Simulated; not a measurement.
Entries from a set of simulations; values are calculated unless marked as measured.

## CeIn3: unfolded bands

It takes space group Pm-3m (No. 221, cubic). The conventional cell has a = 4.691 Å, b = 4.691 Å, c = 4.691 Å, α = 90.00°, β = 90.00°, γ = 90.00°. Nearest to Ce lie 12 In at 3.32 Å. In has 8 In at 3.32 Å and 4 Ce at 3.32 Å nearest. Farther neighbours are not listed.

```xyz
4
Lattice="4.6907 0.0000 0.0000 0.0000 4.6907 0.0000 0.0000 0.0000 4.6907" Properties=species:S:1:pos:R:3 pbc="T T T"
Ce    0.0000    0.0000    0.0000
In    2.3454    2.3454    0.0000
In    2.3454    0.0000    2.3454
In    0.0000    2.3454    2.3454
```

```
method                                                                                                  : DFT, LDA+U, plane-wave PAW, default files, scalar-relativistic
program                                                                                                 : unnamed code
settings                                                                                                : cutoff 420 eV, 8×8×8 k-mesh, Fermi-Dirac occupations, smearing width 0.05 eV, collinear spin, photon energies (21.2, 150, 1486.7, 2984.3, 8047.8) eV, gaussian fwhm 0.2 eV, lorentzian fwhm at zero 0.05 eV, sample temperature 20 K, light linear, analyser angle 54.7 deg from the beam (unpolarised) or the polarisation (linear), emission gaussian fwhm 0.8 eV, DOS k mesh 10×10×10, DOS method tetrahedron, spectral half width 0.08 eV, supercell matrix ([-1, 1, 1], [1, -1, 1], [1, 1, -1]), paw, starting moments 1 0 0 0 μB
cost                                                                                                    : 1 run, 36 s in all on 4 threads of Arm Neoverse V2, shared host (the runs of this entry)
notes                                                                                                   : In doubt: a part-filled 4f shell, where there is one, can sit in one of many states, so energies may not be the lowest and differences between runs may mislead; derivatives with an open 4f shell can jump between states, which bears on forces and vibrations. The run is spin-polarised, with a total moment of 1.01 μB a cell (absolute 1.05). The program’s warnings: filled band counts differ across k points, given moment on shells and open shell order search. At 1486.7 eV the valence spectrum has its highest listed peaks within 13 eV at 0.2 eV (mixed, Ce 5d leading), 1.2 eV (Ce 5d), 2.3 eV (Ce 4f) and 5.0 eV (In 5s), and the deeper In 4d line at 14.2 eV is higher still (without the spin–orbit splitting that a measurement shows). Band theory can’t give the multiplets or the screened and unscreened peaks that open f shells show in photoemission, so the f part is a rough guide. Spin–orbit coupling is left out, which matters for the heavy atoms here.
least gap of the main run, on its meshes and path                                                       : under 0.05 eV or none
weight of the stored levels near the edges (6 eV each way at most) held by levels of under half a state : 74 %, in 18.3 levels a point
strongest listed peak within 13 eV of the zero, at 1486.7 eV                                            : 2.3 eV binding, mostly Ce 4f
strongest listed peak within 13 eV of the zero, at 21.2 eV                                              : 1.2 eV binding, mostly Ce 5d
Ce 4f centre of the filled part                                                                         : -2.29 eV (1.0 states an atom)
```

In CeIn3, 0 % of the unfolded weight of the stored levels near the edges (6 eV each way at most) lies in levels of weight 0.8 or more, which follow one band of the small cell, and 74 % in levels under 0.5; close or degenerate levels can share a band's weight without a visible splitting, and the cell has no clear gap on its mesh. At 21.2 eV the valence spectrum has its highest listed peaks within 10.8 eV at 0.2 eV (Ce 5d), 1.2 eV (Ce 5d), 2.3 eV (Ce 5d) and 5.0 eV (Ce 5d).

[Logs are printed without paths, hosts, clocks, repeated set-up lines and the standing remarks that a program may print on its own settings, such as how far it seeks lower states.]

[Hosts, paths, dates, database ids (printed as entryN), source tags and the programs' standing remarks are cut or masked in the printed files.]

[Maps of the electrostatic potential energy from the program leave out the sawtooth potential of an applied field or a dipole correction, so their vacuum need not be flat; work functions include it.]
